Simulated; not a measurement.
# Charge state +2 of V_P in BP (F-43m), part 2 of 2

Wanted: the geometry of V_P at charge +2 in BP (F-43m), and the states that it brings. We take a cell of 36 host atoms with 1 P taken out.

Plane-wave PAW DFT, r2SCAN; relaxation and single points of a defect supercell at fixed charge in a uniform background.

So far: The starting structure; Geometry, r2SCAN.

### Step 3. Single point

Level of this step: plane-wave PAW DFT, r2SCAN; single point of a charged defect supercell on the structure relaxed with r2SCAN; PAW set soft_1.

The relaxed structure is kept and the sampling changed to a 2×2×2 shifted mesh. This run also reports how far each state near the gap is spread, and the spin density at the nuclei.

The sampling is now a 2×2×2 shifted mesh.

File qp2_M1.point/input.yaml:

```yaml
crystal:
  checkpoint: "../qp2_M1.relax.run"
  host: checkpoint
total_charge: 2
basis:
  ecutwfc: 500
  xc_grid: 2
hamiltonian:
  xc: r2scan
  pseudopotentials: { kind: paw, paw: { folder: soft_1 } }
kpoints:
  mp_grid: { grid: [2, 2, 2], shift: [0.5, 0.5, 0.5] }
magnetization:
  spin_polarized: true
  initial_magnetization: 1
  spin_locking: { lock_magnetization: hard }
scf:
  occupations: { method: fermi_dirac, width: 0.01 }
  max_iter: 80
output:
  forces: true
  eigenvalues: true
  charged_corrections:
    epsilon: 9.31
    static_epsilon: 9.42
    defect_position: [0.375, 0.583333, 0.583333]
  eigenstates: { localisation: true }
  populations: true
  efg: {}
checkpoint:
  read: "../qp2_M1.relax.run"
  write: "../qp2_M1.point.run"
  compress: false
  write_wavefunctions: false
  write_every: 100000
```

The run is started by

```console
$ dft run input.yaml --threads 4 --pin off --max-ram 7536MiB --backend cpu --events-out ev --progress --plain --runs-dir out
```

Numbers of over 12 decimals in the logs are rounded to 6 here.

The program printed:

```text
[...]
crystal.checkpoint: the structure is that of <dir>, a `relax` run, at its step 6: its result, under r2scan at a charge of 2 e; 35 atoms read, 0 with a starting moment; crystal.structure_sha256 for this input is
[...]
Crystal: 35 atoms, lattice volume = 420.086 Å³
Basis set: ecut = 500 eV, 10687 PW (Γ), exchange–correlation on 96×144×144 points (8 copies of the dense FFT grid, shifted against one another)
Bands: 104, of which v1, the nominal top of the filled ones, is band 69 counted from 1 (68 counted from 0)
Symmetry: 1 space group operations
[...]
k-points: 4 of 8 (time reversal used)
[...]
Stability of the state it starts from, as read at its close in the collinear treatment: not read, because the mixer in use, unlike msr1, does not test its closes by its own steps (another_mixer); its run was given moments
Starting moments: Σ|m| = 1 μB on 35 of 35 sites; this step starts from the density that it was given
[...]
SCF iter  15: F=-15753.574416 eV  HF=-15753.574416 eV  |F-HF|=6.71e-10  |Δ(HF+E_count)|=   5.59e-9  Δρ=3.41e-7 (↑3.37e-7 ↓3.41e-7)  dr2=1.43e-9  dr2_τ=9.41e-12  dr2_m=4.77e-11  M=1.000 μB ∫|m|=1.088 μB  ethr=4.64e-12  ⟨swp⟩=3.6  Hψ=2057  notcnv=0
SCF 1 converged in 15 iterations: F = -15753.574416 eV  dr2 = 1.43e-9
[...]
this state was not tested for a lower state beside it, because the mixer in use, unlike msr1, does not test its closes by its own steps (another_mixer; see scf.mixing.algorithm and scf.lower_state_search)
SCF converged after 15 iterations
Magnetization: 1.0000 μB (69.0000 up, 68.0000 down)
Absolute magnetization: 1.0895 μB (∫|ρ↑−ρ↓|, with the PAW one-centre terms)
[...]
Per-site moments (μB) at R_I (Å): [(0.012613, 0.804964), (0.00328061, 0.807890), (0.00701503, 0.805366), [... 32 left out ...]
Free energy (F): -15753.574416 eV
[...]
Internal energy: -15753.574416 eV  (E = F + TS)
E sigma→0 (E₀):  -15753.574416 eV
Fermi energy:    8.191246 (↑ 8.633678, ↓ 8.001126) eV
[...]
--- Forces (eV/Å), atoms counted from 1 ---
  atom   1  B      0.33626856     0.01221182     0.01072709
  atom   2  P     -0.11863751    -0.02601410    -0.01981491
  [... 1 atom left out ...]
  atom   4  P     -0.27134887    -0.48718162    -0.25386605
  [... 1 atom left out ...]
  atom   6  P      0.35095258     0.06513103     0.00350944
  [... 1 atom left out ...]
  atom   8  P     -0.27537041    -0.25616527    -0.48724677
  [... 7 atoms left out ...]
  atom  16  B      0.53262672    -0.19248733    -0.19259150
  [... 4 atoms left out ...]
  atom  21  P     -0.05246734    -0.07974173     0.26973611
  [... 3 atoms left out ...]
  atom  25  P     -0.05068827     0.26912171    -0.07669092
  [... 2 atoms left out ...]
  atom  28  B     -0.40868675     0.58439700    -0.17595578
  atom  29  P      0.05142373     0.23349200     0.01911532
  [... 2 atoms left out ...]
  atom  32  B     -0.40956963    -0.17582290     0.58554066
  [... 1 atom left out ...]
  atom  34  B      0.33159178     0.32538742     0.32534054
  [... 1 atom left out ...]
  max |Σ_I F_I| component: 3.42e-3 eV/Å
--- PAW observables at the nuclei: V_zz in 10²¹ V/m², potentials from the cell's mean, atoms counted from 1 ---
  [... 6 lines on atoms farther from the defect left out ...]
  atom   4  P  V_zz =    +2.087240   η = 0.3742   by run symmetry: allowed
            electrostatic potential = -1494.347272 V   contact ρ = 16084.304104 e/Å³   contact ρ_s (e/Å³): all electrons +0.073246, valence +0.069871
  [... 2 lines on atoms farther from the defect left out ...]
  atom   6  P  V_zz =    +1.765715   η = 0.1251   by run symmetry: allowed
[...]
atom   8  P  V_zz =    +2.091199   η = 0.3723   by run symmetry: allowed
[...]
atom  16  B  V_zz =    +2.998255   η = 0.0698   by run symmetry: allowed
[...]
atom  21  P  V_zz =    +1.408928   η = 0.6376   by run symmetry: allowed
[...]
atom  25  P  V_zz =    +1.409672   η = 0.6391   by run symmetry: allowed
[...]
atom  28  B  V_zz =    +3.089576   η = 0.0584   by run symmetry: allowed
[...]
atom  29  P  V_zz =    +1.359151   η = 0.6530   by run symmetry: allowed
[...]
atom  32  B  V_zz =    +3.088089   η = 0.0584   by run symmetry: allowed
[...]
atom  34  B  V_zz =    +2.862599   η = 0.1163   by run symmetry: allowed
[...]
--- Charged-cell corrections in eV (Makov–Payne, q = +2.000 e, ε = 9.310 of the electrons, 9.420 with the ions) ---
[...]
E_corr1          = +1.158280  (monopole, q²α_M/2εL)
  F Makov-Payne    = n/a  (the rows are of the electrons' constant alone; dft place-levels tells what screens the charge)
[...]
--- Band table (eV; the first three rows and the last of 8) ---
[...]
[... further k-points left out ...]
--- Löwdin populations: 35 sites ---
  site symbol       q [e]    m [muB]
     0      B      3.5824     0.0202
     1      P      4.2593     0.0037
  [... 1 atom left out ...]
     3      P      4.2520     0.0123
  [... 1 atom left out ...]
     5      P      4.2470    -0.0014
  [... 1 atom left out ...]
     7      P      4.2520     0.0123
  [... 7 atoms left out ...]
    15      B      3.3540     0.1619
  [... 4 atoms left out ...]
    20      P      4.2493    -0.0015
  [... 3 atoms left out ...]
    24      P      4.2493    -0.0015
  [... 2 atoms left out ...]
    27      B      3.3622     0.1394
    28      P      4.2503    -0.0021
  [... 2 atoms left out ...]
    31      B      3.3623     0.1396
  [... 1 atom left out ...]
    33      B      3.3483     0.2167
  [... 1 atom left out ...]
  spilling = 0.008658 (of n_electrons = 137.000000)
```

It took 38 s on 4 threads of AMD EPYC 7B13 (Zen 3), shared host; peak memory 1.7 GiB; 2.4 min of CPU time.

The column dr2 measures how far the density is from self-consistency, as an energy; F and HF (Harris–Foulkes) agree once it is small.

Under r2SCAN at a 2×2×2 shifted mesh the largest force component on this structure is 0.59 eV/Å, so it isn't at rest in these settings.

From eigenstates.tsv, first k-point; energies on the run's zero. The participation number counts the atoms that a state is spread over, of 35; bands count from 0.

```csv
spin,band,energy (eV),occupation,participation,largest share on,share
down,62,6.830,1.00,29.0,B18,0.07
down,63,7.016,1.00,30.5,B3,0.04
down,64,7.189,1.00,28.6,B9,0.06
down,65,7.355,1.00,30.2,P35,0.05
down,66,7.697,1.00,26.4,B16,0.08
down,67,7.775,1.00,17.4,B28,0.12
down,68,8.299,0.00,27.9,B1,0.06
down,69,9.969,0.00,12.0,B16,0.15
down,70,10.451,0.00,5.5,B34,0.33
down,71,10.480,0.00,7.4,B32,0.25
down,72,11.138,0.00,30.6,P29,0.05
up,63,6.982,1.00,30.5,B3,0.04
up,64,7.124,1.00,28.1,B28,0.07
up,65,7.247,1.00,18.5,B34,0.12
up,66,7.303,1.00,30.2,B3,0.05
up,67,7.682,1.00,29.4,B9,0.05
up,68,8.200,1.00,27.9,B1,0.06
up,69,9.559,0.00,11.0,B34,0.19
up,70,10.011,0.00,5.2,B16,0.31
up,71,10.152,0.00,7.2,B28,0.25
up,72,11.109,0.00,30.7,P29,0.05
up,73,11.426,0.00,30.2,P27,0.06
```

Valence electrons by atom (Löwdin), nearest atoms first, with the excess over far atoms of the same element, which can also hold differences between inequivalent host sites (the log counts sites from 0):

```csv
atom,distance from the centre (Å),electrons,excess
B28,2.10,3.362,-0.213
B32,2.12,3.362,-0.213
B34,2.15,3.348,-0.227
B16,2.15,3.354,-0.221
P4,3.17,4.252,-0.005
P21,3.18,4.249,-0.008
P8,3.18,4.252,-0.005
P25,3.19,4.249,-0.008
```

The largest moments in the atoms' spheres: B34 0.07, B16 0.05, B32 0.04, B28 0.04, B30 0.02, B22 0.02 μB.

Contact couplings A = (2/3) μ0 ge μB gN μN ρs / (2S h), for each element's most abundant magnetic isotope:

```csv
atom,isotope,distance from the centre (Å),contact spin density (e/Å³),A (MHz)
B34,11B,2.15,0.194,41.3
B16,11B,2.15,0.190,40.3
B32,11B,2.12,0.121,25.7
B28,11B,2.10,0.121,25.6
P4,31P,3.17,0.0732,19.7
P8,31P,3.18,0.0730,19.6
B30,11B,4.92,0.0798,17.0
B22,11B,4.93,0.0797,16.9
P27,31P,3.21,-0.0508,-13.6
P25,31P,3.19,-0.0417,-11.2
```

### Step 4. Outcome

```yaml
charge: +2
total_moment: 1.00 μB, locked in the input
energy_gained_in_the_first_finished_relaxation_of_this_state_as_set_up: 1.16 eV, from the randomly displaced start
largest_displacement_from_the_ideal_sites: 0.19 Å
atoms_nearest_to_the_centre: B 2.10, B 2.12, B 2.15, B 2.15, P 3.17, P 3.18, P 3.18, P 3.19, P 3.19, P 3.19, P 3.20, P 3.20, P 3.21, P 3.21 Å
states_at_the_filling_edge: highest filled above lowest empty
```

**Reading.** At charge +2 the cell relaxes by 1.16 eV from its start (a figure that depends in part on that start) in its first finished relaxation; after the last one (r2SCAN) atoms stand up to 0.19 Å from the ideal sites. The energy fell by 1.160 eV from the randomly displaced start; against the sites as typed, B34 ends farthest off, by 0.19 Å, once the mean shift is taken out. Under r2SCAN at a 2×2×2 shifted mesh, the highest filled level lies above the lowest empty one, over k-points or spin channels, under a smearing of 0.01 eV. What this leaves open: the images are only 6.4 Å apart; r2SCAN makes the gap too small and tends to spread out bound carriers; force components of up to 0.59 eV/Å remain in a run at the final settings.

[Logs are printed without paths, hosts, clocks, repeated set-up lines and the standing remarks that a program may print on its own settings, such as how far it seeks lower states.]

[Hosts, paths, dates, database ids (printed as entryN), source tags and the programs' standing remarks are cut or masked in the printed files.]

[A defect's name tells the site on which it was built; relaxed atoms can leave that site.]

[For some hosts the program warned that the k-mesh of the response run may be too coarse for force constants and the static dielectric constant; such warnings are not shown here.]
